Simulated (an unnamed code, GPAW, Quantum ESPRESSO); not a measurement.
**Bilayer T-ZrS2: surface electronic structure**

Wanted: the bands by layer, the work function or ionisation potential, and valence spectra of bilayer T-ZrS2.

Main program and level: unnamed code, Quantum ESPRESSO 7.5 and GPAW 26.7.0; DFT, PBEsol, plane-wave PAW, default files, scalar-relativistic, in the first sound run; inputs show where later runs differ.

## Step 1: The starting structure

The structure is trigonal, space group P-3m1 (No. 164). Conventional cell: a = 3.630 Å, b = 3.630 Å, c = 5.850 Å, α = 90.00°, β = 90.00°, γ = 120.00°. Zr has 6 S at 2.55 Å nearest. S has 3 Zr at 2.55 Å nearest. Farther neighbours and most contacts between anions are not listed.

## Step 2: The crystal that the slab is cut from

The crystal itself, as given and without relaxation, is the reference for what the surface changes.

File input.yaml:

```yaml
crystal:
  lattice:
    - [3.6299990406, 0.0, 0.0]
    - [-1.8149995203, 3.1436713848, 0.0]
    - [0.0, 0.0, 5.85]
  atoms:
    - { symbol: Zr, position: [0.0, 0.0, 0.0] }
    - { symbol: S, position: [0.6666666667, 0.3333333333, 0.7508] }
    - { symbol: S, position: [0.3333333333, 0.6666666667, 0.2492] }
kpoints:
  mp_grid: { grid: [12, 12, 6] }
scf:
  occupations: { method: fermi_dirac, width: 0.02 }
  n_extra_bands: 12
hamiltonian:
  xc: pbesol
  pseudopotentials: { kind: paw }
output:
  forces: true
  stress: true
  efg: { contact_densities: true }
  dos:
    projected: true
    de: 0.05
    e_range: [-30, 12]
    nscf_kmesh: { grid: [12, 12, 8] }
```

Launch:

```sh
$ dft run input.yaml --threads 8 --pin off --max-ram 14336MiB --backend cpu --events-out ev --progress --plain --runs-dir out
```

Numbers of over 12 decimals in the logs are rounded to 6 here.

The log of the run:

```text
scf.n_extra_bands = 12 over 12 filled bands (N_el = 24.0): the run solves 24 bands
Zr: output.efg is read without spin–orbit coupling, which moves field gradients at and beside such atoms by some per cent and up to a factor of two; PAW files take it under magnetization.noncollinear and magnetization.spin_orbit
Engine: dft, x86_64-unknown-linux-gnu
Pseudopotentials: kind: paw
Pseudopotential: Zr, paw, valence charge 12, recommended cutoff 420 eV (normal), Zr.paw
Pseudopotential: S, paw, valence charge 6, recommended cutoff 420 eV (normal), S.paw
Functional definition: PBEsol
  exchange = pbesol_x
  correlation = pbesol_c
Crystal: 3 atoms, lattice volume = 66.757 Å³
Basis set: ecut = 420 eV, 1303 PW (Γ), exchange–correlation on 50×50×80 points (8 copies of the dense FFT grid, shifted against one another)
Bands: 24, of which v1, the nominal top of the filled ones, is band 12 counted from 1 (11 counted from 0)
Symmetry: 12 space group operations
Space group: P-3m1 (ITA 164), of the structure as read, at distance tolerance 4.1e-5 Å
k-points: 100 of 864
Non-local potential: Zr, projectors of the file, l = 0: 3, l = 1: 2, l = 2: 2, l = 3: 2
Non-local potential: S, projectors of the file, l = 0: 2, l = 1: 2, l = 2: 2
PAW form: soft (Blöchl's): semilocal exchange-correlation on the pseudo side does not see the compensation charge
PAW frozen core: Zr, regenerated for the run's functional, and the local potential with it (the file was generated under x = pbe(κ = 0.804, μ = 0.219515), c = pbe(β = 0.066725))
PAW frozen core: S, regenerated for the run's functional, and the local potential with it (the file was generated under x = pbe(κ = 0.804, μ = 0.219515), c = pbe(β = 0.066725))
PAW one-centre angular grid: Zr, 590 points (default); XC on 64 Gauss nodes
PAW one-centre angular grid: S, 110 points (default); XC on 64 Gauss nodes
Initial density: superposition of atomic densities (neutral atoms: chi_scale 0, normalization atom), corrected by the library's trained network
Initial wavefunctions: pseudopotential atomic-orbital guess
Functional: x = pbesol(κ = 0.804, μ = 0.123457), c = pbesol(β = 0.046)
SCF iter   1: F=—  HF=-5903.163451 eV  |F-HF|=—  |Δ(HF+E_count)|=         —  Δρ=5.43e-3  dr2=4.23e-2  ethr=1.77e-3  ⟨swp⟩=6.3  Hψ=12296  notcnv=0  defer=77
preconditioner: auto → Resta (q_TF=auto, 2.301 Å⁻¹)  ε∞=3.3  [insulator: Δε(μ)=0.637 eV  Ē_g=11.927 eV  σ=0.020 eV  W_gap=1.00  n_scr=22 (ndim 8)  ℏωp=18.2 eV  f_vac=0.013  D(μ)=0.00/eV (n_scr^D=0)  ε∞_Penn≈3.3]
SCF iter   2: F=—  HF=-5903.155187 eV  |F-HF|=—  |Δ(HF+E_count)|=   8.26e-3  Δρ=1.75e-3  dr2=2.63e-3  ethr=1.76e-4  ⟨swp⟩=2.0  Hψ=3705  notcnv=0  defer=619
SCF iter   3: F=—  HF=-5903.154871 eV  |F-HF|=—  |Δ(HF+E_count)|=   3.16e-4  Δρ=9.90e-4  dr2=6.48e-4  ethr=1.10e-5  ⟨swp⟩=2.8  Hψ=3153  notcnv=0  defer=619
SCF iter   4: F=—  HF=-5903.154894 eV  |F-HF|=—  |Δ(HF+E_count)|=   2.28e-5  Δρ=3.33e-4  dr2=8.00e-5  ethr=2.70e-6  ⟨swp⟩=2.0  Hψ=2569  notcnv=0  defer=619
SCF iter   5: F=—  HF=-5903.154952 eV  |F-HF|=—  |Δ(HF+E_count)|=   5.76e-5  Δρ=5.22e-5  dr2=2.34e-6  ethr=3.34e-7  ⟨swp⟩=2.9  Hψ=3006  notcnv=0  defer=619
SCF iter   6: F=-5903.154953 eV  HF=-5903.154953 eV  |F-HF|=2.91e-8  |Δ(HF+E_count)|=   1.19e-6  Δρ=6.38e-6  dr2=3.61e-8  ethr=4.17e-10  ⟨swp⟩=8.2  Hψ=12519  notcnv=0
SCF 1 converged in 6 iterations: F = -5903.154953 eV  dr2 = 3.61e-8
  greatest PAW one-centre occupation: 0.996 electrons in one spin orbital (limit 2), on the Zr atom at site 0 (counted from 0), in its partial waves of l = 0
NSCF: frozen V_eff on 131 k-points
SCF converged after 6 iterations
Free energy (F): -5903.154953 eV
Harris-Foulkes:  -5903.154953 eV  (|F-HF|=2.91e-8)
Internal energy: -5903.154953 eV  (E = F + TS)
E sigma→0 (E₀):  -5903.154953 eV
Fermi energy:    7.673548 eV
--- Per-component energies (eV) ---
  E_band       = -160.437833
  E_kinetic    = 546.612162
  E_local      = -1280.493074  (includes V_loc(G=0)·N_el)
  E_nonlocal   = 136.705096
  E_hartree    = 446.691667
  E_xc         = -353.517688
  E_vxc        = -366.065858  (∫ρ·V_xc dr)
  E_paw        = -4067.730162  (= ΣΔE_a)
  E_vpaw       = -90.584216  (= ΣTr[D̂ρ^β])
  E_aug_tail   = 0.000025  (compensation charges beyond the density's cutoff)
  E_ewald      = -1331.712599
  E_core_change = 0.289619  (= ΣΔE_core)
  E_smearing   = -0.000000  (= −TS)
  E_closure    = -0.000000  (closes the sum)
  Σ components = -5903.154953   (vs F -5903.154953, Δ=0.00e0)
--- Forces (eV/Å), atoms counted from 1 ---
  atom   1  Zr    -0.00000000    -0.00000000     0.00000000
  atom   2  S      0.00000000     0.00000000     0.07419613
  atom   3  S      0.00000000    -0.00000000    -0.07419613
  max |Σ_I F_I| component: 1.39e-17 eV/Å
--- Stress (GPa, compression-positive) ---
       -0.405196       0.000000      -0.000000
       -0.000000      -0.405196      -0.000000
       -0.000000      -0.000000      -0.350714
  P = ⅓ Tr σ = -0.3870 GPa (-3.870 kbar)
--- PAW observables at the nuclei: V_zz in 10²¹ V/m², potentials from the cell's mean, atoms counted from 1 ---
  atom   1  Zr V_zz =    -1.524996   η = 0.0000   by run symmetry: allowed
            electrostatic potential = -5920.748668 V   contact ρ = 489714.904256 e/Å³
  atom   2  S  V_zz =    +0.119330   η = 0.0000   by run symmetry: allowed
            electrostatic potential = -1634.286999 V   contact ρ = 19701.343136 e/Å³
  atom   3  S  V_zz =    +0.119330   η = 0.0000   by run symmetry: allowed
            electrostatic potential = -1634.286999 V   contact ρ = 19701.343136 e/Å³
--- Band table (eV; the first three rows and the last of 100) ---
  k-point 0: bands = [... 8 lower, 4.4491, 7.1962, 7.1962, 7.2909, 8.7905, 8.7905, 9.4920, 12.1489, ... 8 higher]
  k-point 1: bands = [... 8 lower, 4.4600, 6.8122, 7.1560, 7.1560, 8.7805, 8.7805, 9.6710, 12.2519, ... 8 higher]
  k-point 2: bands = [... 8 lower, 4.4823, 5.8947, 7.0774, 7.0774, 8.7599, 8.7599, 9.8647, 12.4694, ... 8 higher]
  k-point 99: bands = [... 8 lower, 4.1214, 5.1394, 5.3958, 5.3958, 9.6048, 10.0792, 10.0792, 12.9519, ... 8 higher]
```

The job ended after 2.9 s (8 threads of AMD EPYC 9B14 (Zen 4), shared host; peak memory 0.6 GiB).

This step gave:

* free energy: -5903.1550 eV
* Fermi energy: 7.674 eV
* symmetry operations: 12
* pressure: -0.3870 GPa
* gap on the k-mesh: 0.7220 eV
* zero of energy: valence-band maximum
* share of occupied states in no projected shell: 0.0061 of the occupied states in the window

The spectra weight each projected shell by its atomic cross section (Dirac–Hartree–Slater) and angular factor, for unpolarised light with the analyser at 54.7° from the beam. Broadening, on top of any smearing of the DOS itself: a Gaussian of 0.2 eV and a Lorentzian of 0.1 eV plus 0.05 times the binding energy (full widths), Fermi edge at 77 K. Curves are cut 10 eV under the photon energy, above any shell that the free atom's threshold puts out of reach, or at the lower edge of the window: 10.4 eV at 21.2 eV, 28.6 eV at 40.8 eV, 28.6 eV at 100 eV, 28.6 eV at 1486.7 eV and 28.6 eV at 8047.8 eV. Dipole terms alone, which is rough above 3 keV; no background, satellites or final-state effects.

Share of each shell in the spectrum's area (%), by photon energy:

```
shell  21.2 eV  40.8 eV  100 eV  1486.7 eV  8047.8 eV
Zr 5s      0.0      0.2     0.4        0.6        1.7
Zr 4p      0.0     56.9    17.9       63.1       73.0
Zr 4d     57.7     22.6     4.0        7.7        1.6
 S 3s      0.0      7.5    20.1       17.0       20.5
 S 3p     42.2     12.7    57.5       11.5        3.0
```

## Step 3: Relaxing the atoms

System of this step: ZrS2. The cell holds 6 atoms: 4 S and 2 Zr. Its edges and angles: a = 3.630 Å, b = 3.630 Å, c = 23.766 Å, α = 90.0°, β = 90.0°, γ = 120.0°. It derives from ZrS2. How the cell was made: sheets cut from a layered crystal; 2 sheets. Regions: L1, 1 atom (1 S); L2, 1 atom (1 Zr); L3, 1 atom (1 S); rest, 3 atoms (2 S and 1 Zr). Vacuum lies along c.

Levels and vacuum steps follow bond lengths, so the atoms are relaxed first. A dispersion term is on, which sets the spacing of the sheets.

File input.yaml:

```yaml
crystal:
  lattice:
    - [3.629999041, 0.0, 0.0]
    - [-1.81499952, 3.143671385, 0.0]
    - [0.0, 0.0, 23.76564]
  atoms:
    - { symbol: S, position: [0.333333333, 0.666666667, 0.684418345] }
    - { symbol: Zr, position: [0.0, 0.0, 0.623076845] }
    - { symbol: S, position: [0.666666667, 0.333333333, 0.561735346] }
    - { symbol: S, position: [0.333333333, 0.666666667, 0.438264654] }
    - { symbol: Zr, position: [0.0, 0.0, 0.376923155] }
    - { symbol: S, position: [0.666666667, 0.333333333, 0.315581655] }
kpoints:
  mp_grid: { grid: [6, 6, 1] }
scf:
  occupations: { method: fermi_dirac, width: 0.02 }
  n_extra_bands: 8
hamiltonian:
  xc: pbesol
  pseudopotentials: { kind: paw }
  dispersion: d3bj
output:
  forces: true
  write_potential: true
  volumetric_format: []
relax:
  f_tol: 0.03
  max_steps: 45
```

The log of the run:

```text
[...]
Crystal: 6 atoms, lattice volume = 271.202 Å³
Basis set: ecut = 420 eV, 5215 PW (Γ), exchange–correlation on 50×50×320 points (8 copies of the dense FFT grid, shifted against one another)
Bands: 32, of which v1, the nominal top of the filled ones, is band 24 counted from 1 (23 counted from 0)
Symmetry: 12 space group operations
[...]
k-points: 7 of 36
[...]
SCF iter   1: F=—  HF=-11807.803840 eV  |F-HF|=—  |Δ(HF+E_count)|=         —  Δρ=3.63e-3  dr2=8.73e-2  ethr=1.77e-3  ⟨swp⟩=8.0  Hψ=1095  notcnv=0
[...]
SCF iter   6: F=-11807.792750 eV  HF=-11807.792752 eV  |F-HF|=2.28e-6  |Δ(HF+E_count)|=   9.77e-6  Δρ=3.20e-5  dr2=5.30e-6  ethr=4.69e-8  ⟨swp⟩=12.0  Hψ=1936  notcnv=0
SCF 1 converged in 6 iterations: F = -11807.792750 eV  dr2 = 5.30e-6
  Residual-converged pass: ⟨swp⟩=1.0  Hψ=252  notcnv=0  max |occ|·‖R‖ = 7.0e-9 eV (tolerance 1.0e-8 eV)  dr2=5.30e-6  dr2_onsite=7.93e-8  max |Δocc| = 6.4e-20
[...]
relax step   1: F+E_penalty+E_count = -11807.79274972 eV  Δ(F+E_penalty+E_count) = +0.000e0 eV  max|allowed force component| = 1.614e-1 eV/Å  Δτ_max = 0.0000 Å  (6 SCF iters, dr2 threshold 2.25e-5 eV, accepted)
[...]
iter 1 solved again at ethr=7.70e-4 eV; its pass at ethr=3.10e-3 eV (dr2=3.70e-1 eV) is discarded
[...]
SCF iter   7: F=-11807.823643 eV  HF=-11807.823643 eV  |F-HF|=3.73e-8  |Δ(HF+E_count)|=   5.25e-6  Δρ=8.24e-6  dr2=6.26e-7  ethr=3.39e-9  ⟨swp⟩=11.7  Hψ=1770  notcnv=0
SCF 2 converged in 7 iterations: F = -11807.823643 eV  dr2 = 6.26e-7
relax step   2: F+E_penalty+E_count = -11807.82364264 eV  Δ(F+E_penalty+E_count) = -3.089e-2 eV  max|allowed force component| = 5.142e-2 eV/Å  Δτ_max = 0.1944 Å  (7 SCF iters, dr2 threshold 1.63e-6 eV, accepted)
SCF iter   1: F=—  HF=-11807.825860 eV  |F-HF|=—  |Δ(HF+E_count)|=         —  Δρ=1.61e-3  dr2=9.42e-3  ethr=1.87e-4  ⟨swp⟩=3.0  Hψ=537  notcnv=0  defer=16
[...]
SCF iter   7: F=-11807.824484 eV  HF=-11807.824484 eV  |F-HF|=5.33e-9  |Δ(HF+E_count)|=   1.20e-7  Δρ=1.58e-6  dr2=1.83e-8  ethr=2.08e-10  ⟨swp⟩=10.1  Hψ=1550  notcnv=0
SCF 3 converged in 7 iterations: F = -11807.824484 eV  dr2 = 1.83e-8
relax step   3: F+E_penalty+E_count = -11807.82448353 eV  Δ(F+E_penalty+E_count) = -8.409e-4 eV  max|allowed force component| = 1.590e-2 eV/Å  Δτ_max = 0.0314 Å  (7 SCF iters, accepted)
NSCF: frozen V_eff on 7 k-points
the band table was solved once a step of the walk had ended and its energy, with any forces and stress, was formed, with the checks that follow a solve (1275 applications of the Hamiltonian). They found nothing against the state; the energy, forces and stress were not computed again (output.eigenvalues in the input reference)
SCF converged after 7 iterations
Free energy (F): -11807.824484 eV
[...]
Internal energy: -11807.824484 eV  (E = F + TS)
E sigma→0 (E₀):  -11807.824484 eV
Fermi energy:    0.785158 eV
[...]
--- Forces (eV/Å), atoms counted from 1 ---
  atom   1  S      0.00000000    -0.00000000     0.00330693
  atom   2  Zr    -0.00000000     0.00000000    -0.00174185
  atom   3  S     -0.00000000     0.00000000    -0.01590249
  atom   4  S      0.00000000    -0.00000000     0.01590249
  atom   5  Zr     0.00000000    -0.00000000     0.00174185
  atom   6  S      0.00000000     0.00000000    -0.00330693
  max |Σ_I F_I| component: 2.76e-17 eV/Å
--- Band table (eV; the first three rows and the last of 7) ---
  k-point 0: bands = [... 20 lower, 0.1736, 0.1736, 0.3105, 0.3105, 1.8725, 1.8725, 1.9093, 1.9093, ... 4 higher]
  k-point 1: bands = [... 20 lower, -0.4482, -0.4169, -0.2713, 0.1705, 1.8741, 1.9187, 2.6619, 2.6702, ... 4 higher]
  k-point 2: bands = [... 20 lower, -0.8878, -0.8499, -0.6386, -0.2701, 1.4648, 1.5320, 3.4102, 3.4799, ... 4 higher]
  k-point 6: bands = [... 20 lower, -1.6018, -1.4869, -1.4869, -1.1298, 2.6035, 2.6931, 3.3239, 3.3239, ... 4 higher]
--- Relaxed structure (3 steps of the walk, 3 accepted, 0 SCFs on fresh bases) ---
  F+E_penalty+E_count = -11807.82448353 eV   max|allowed force component| = 1.590e-2 eV/Å
  atoms:
    - { symbol: S, position: [0.333333, 0.666667, 0.677561] }
    - { symbol: Zr, position: [0, 0, 0.616846] }
    - { symbol: S, position: [0.666667, 0.333333, 0.556129] }
    - { symbol: S, position: [0.333333, 0.666667, 0.443871] }
    - { symbol: Zr, position: [0, 0, 0.383154] }
    - { symbol: S, position: [0.666667, 0.333333, 0.322439] }
```

Run time: 1.6 s. Hardware: 8 threads; peak memory 0.75 GiB.

Relaxation path:

```
step  energy less that of the first step (eV)  largest force component (eV/Å)
   1                                   0.0000                          0.1614
   2                                  -0.0309                          0.0514
   3                                  -0.0317                          0.0159
```

The run keeps the 12 symmetry operations that it works with, so distortions that break them were not tested.

The atoms that moved most (Å):

```
atom     dx     dy      dz  length
  S1  0.000  0.000  -0.163   0.163
  S6  0.000  0.000   0.163   0.163
 Zr5  0.000  0.000   0.148   0.148
 Zr2  0.000  0.000  -0.148   0.148
  S3  0.000  0.000  -0.133   0.133
  S4  0.000  0.000   0.133   0.133
```

Final coordinates:

```xyz
6
Lattice="3.6300 0.0000 0.0000 -1.8150 3.1437 0.0000 0.0000 0.0000 23.7656" Properties=species:S:1:pos:R:3
S     0.0000    2.0958   16.1027
Zr    0.0000    0.0000   14.6597
S     1.8150    1.0479   13.2168
S     0.0000    2.0958   10.5489
Zr    0.0000    0.0000    9.1059
S     1.8150    1.0479    7.6630
```

A gap read on the k-mesh alone can miss the band edges.

Numbers from this step:

- free energy: -11807.8245 eV
- Fermi energy: 0.7852 eV
- gap on the k-mesh: 0.9576 eV
- ionisation potential, upper face: 6.352 eV
- upper vacuum level less the lowest empty level (Kohn–Sham affinity): 5.394 eV
- ionisation potential, lower face: 6.352 eV

The relaxation ends 5.3 meV an atom lower, with a largest force component of 0.016 eV/Å.

## Step 4: Layer-resolved bands, DOS and potential

The main run: bands along the zone's path, each state's share in the top and middle regions, the DOS and the planar potential.

File input.yaml:

```yaml
crystal:
  lattice:
    - [3.6299990409, -3.0e-10, 0.0]
    - [-1.8149995202, 3.1436713853, 0.0]
    - [0.0, 0.0, 23.76564]
  atoms:
    - { symbol: S, position: [0.3333333333, 0.6666666667, 0.6775613336] }
    - { symbol: Zr, position: [0.0, 0.0, 0.6168457984] }
    - { symbol: S, position: [0.6666666667, 0.3333333333, 0.5561291409] }
    - { symbol: S, position: [0.3333333333, 0.6666666667, 0.4438708591] }
    - { symbol: Zr, position: [0.0, 0.0, 0.3831542016] }
    - { symbol: S, position: [0.6666666667, 0.3333333333, 0.3224386664] }
kpoints:
  mp_grid: { grid: [12, 12, 1] }
scf:
  occupations: { method: fermi_dirac, width: 0.02 }
  n_extra_bands: 9
hamiltonian:
  xc: pbesol
  pseudopotentials: { kind: paw }
output:
  forces: true
  write_potential: true
  volumetric_format: []
  efg: { contact_densities: true }
  dos:
    projected: true
    de: 0.05
    e_range: [-30, 12]
    method: { smearing: { sigma: 0.12, scheme: gaussian } }
  eigenstates:
    kpoints:
      - [0.33333333, 0.33333333, 0.0]
      - [0.31666667, 0.31666667, 0.0]
      - [0.3, 0.3, 0.0]
      - [0.28333333, 0.28333333, 0.0]
      - [0.26666667, 0.26666667, 0.0]
      - [0.25, 0.25, 0.0]
      # [... 40 more points ...]
      - [0.36666667, 0.26666667, 0.0]
      - [0.35, 0.3, 0.0]
    e_range: [-8.0, 6.0]
    unfold:
      supercell_matrix: [[1, 0, 0], [0, 1, 0], [0, 0, 1]]
      layers:
        axis: 3
        edges: [0.154128, 0.413512, 0.413612, 0.586387, 0.586487, 0.845872]
```

The log of the run:

```text
[...]
Crystal: 6 atoms, lattice volume = 271.202 Å³
Basis set: ecut = 420 eV, 5215 PW (Γ), exchange–correlation on 50×50×320 points (8 copies of the dense FFT grid, shifted against one another)
Bands: 33, of which v1, the nominal top of the filled ones, is band 24 counted from 1 (23 counted from 0)
Symmetry: 12 space group operations
[...]
k-points: 19 of 144
[...]
SCF iter   1: F=—  HF=-11806.260273 eV  |F-HF|=—  |Δ(HF+E_count)|=         —  Δρ=3.89e-3  dr2=1.01e-1  ethr=1.77e-3  ⟨swp⟩=7.7  Hψ=3110  notcnv=0  defer=2
[...]
SCF iter   9: F=-11806.246812 eV  HF=-11806.246812 eV  |F-HF|=1.34e-8  |Δ(HF+E_count)|=   1.10e-8  Δρ=1.43e-6  dr2=1.66e-8  ethr=2.08e-10  ⟨swp⟩=9.0  Hψ=3919  notcnv=0
SCF 1 converged in 9 iterations: F = -11806.246812 eV  dr2 = 1.66e-8
[...]
SCF converged after 9 iterations
Free energy (F): -11806.246812 eV
[...]
Internal energy: -11806.246812 eV  (E = F + TS)
E sigma→0 (E₀):  -11806.246812 eV
Fermi energy:    0.783075 eV
[...]
--- Forces (eV/Å), atoms counted from 1 ---
  atom   1  S      0.00000000    -0.00000000     0.07609725
  atom   2  Zr    -0.00000000     0.00000000     0.08240836
  atom   3  S     -0.00000000     0.00000000     0.00689949
  atom   4  S      0.00000000    -0.00000000    -0.00689949
  atom   5  Zr     0.00000000    -0.00000000    -0.08240836
  atom   6  S     -0.00000000     0.00000000    -0.07609725
  max |Σ_I F_I| component: 1.82e-17 eV/Å
[...]
atom   1  S  V_zz =    -0.371044   η = 0.0000   by run symmetry: allowed
            electrostatic potential = -1626.926641 V   contact ρ = 19700.989879 e/Å³
  atom   2  Zr V_zz =    -1.371246   η = 0.0000   by run symmetry: allowed
            electrostatic potential = -5913.357950 V   contact ρ = 489715.063593 e/Å³
  atom   3  S  V_zz =    +0.197290   η = 0.0000   by run symmetry: allowed
            electrostatic potential = -1626.840704 V   contact ρ = 19701.332047 e/Å³
  atom   4  S  V_zz =    +0.197290   η = 0.0000   by run symmetry: allowed
            electrostatic potential = -1626.840704 V   contact ρ = 19701.332047 e/Å³
  atom   5  Zr V_zz =    -1.371246   η = 0.0000   by run symmetry: allowed
            electrostatic potential = -5913.357950 V   contact ρ = 489715.063593 e/Å³
  atom   6  S  V_zz =    -0.371044   η = 0.0000   by run symmetry: allowed
            electrostatic potential = -1626.926641 V   contact ρ = 19700.989879 e/Å³
--- Band table (eV; the first three rows and the last of 19) ---
  k-point 0: bands = [... 20 lower, 0.1687, 0.1687, 0.3055, 0.3055, 1.8771, 1.8771, 1.9140, 1.9140, ... 5 higher]
  k-point 1: bands = [... 20 lower, -0.1812, -0.0585, 0.0986, 0.1584, 1.9423, 1.9961, 2.1397, 2.1814, ... 5 higher]
  k-point 2: bands = [... 20 lower, -0.4515, -0.4205, -0.2745, 0.1668, 1.8774, 1.9223, 2.6650, 2.6735, ... 5 higher]
  k-point 18: bands = [... 20 lower, -1.6051, -1.4888, -1.4888, -1.1333, 2.6087, 2.6988, 3.3268, 3.3268, ... 5 higher]
```

It took 3.4 s on 8 threads; peak memory 1 GiB; 21 s of CPU time.

This step gave:

```
free energy                                                         : -11806.2468 eV
Fermi energy                                                        : 0.7831 eV
gap on the k-mesh                                                   : 0.9656 eV
share of occupied states in no projected shell                      : 0.0062 of the occupied states in the window
ionisation potential, upper face                                    : 6.356 eV
upper vacuum level less the lowest empty level (Kohn–Sham affinity) : 5.391 eV
ionisation potential, lower face                                    : 6.356 eV
```

(Continued in part 2 of 8.)

[Logs are printed without paths, hosts, clocks, repeated set-up lines and the standing remarks that a program may print on its own settings, such as how far it seeks lower states.]

[Hosts, paths, dates, database ids (printed as entryN), source tags and the programs' standing remarks are cut or masked in the printed files.]

[Maps of the electrostatic potential energy from the unnamed code leave out the sawtooth potential of an applied field or a dipole correction, so their vacuum need not be flat; work functions include it.]
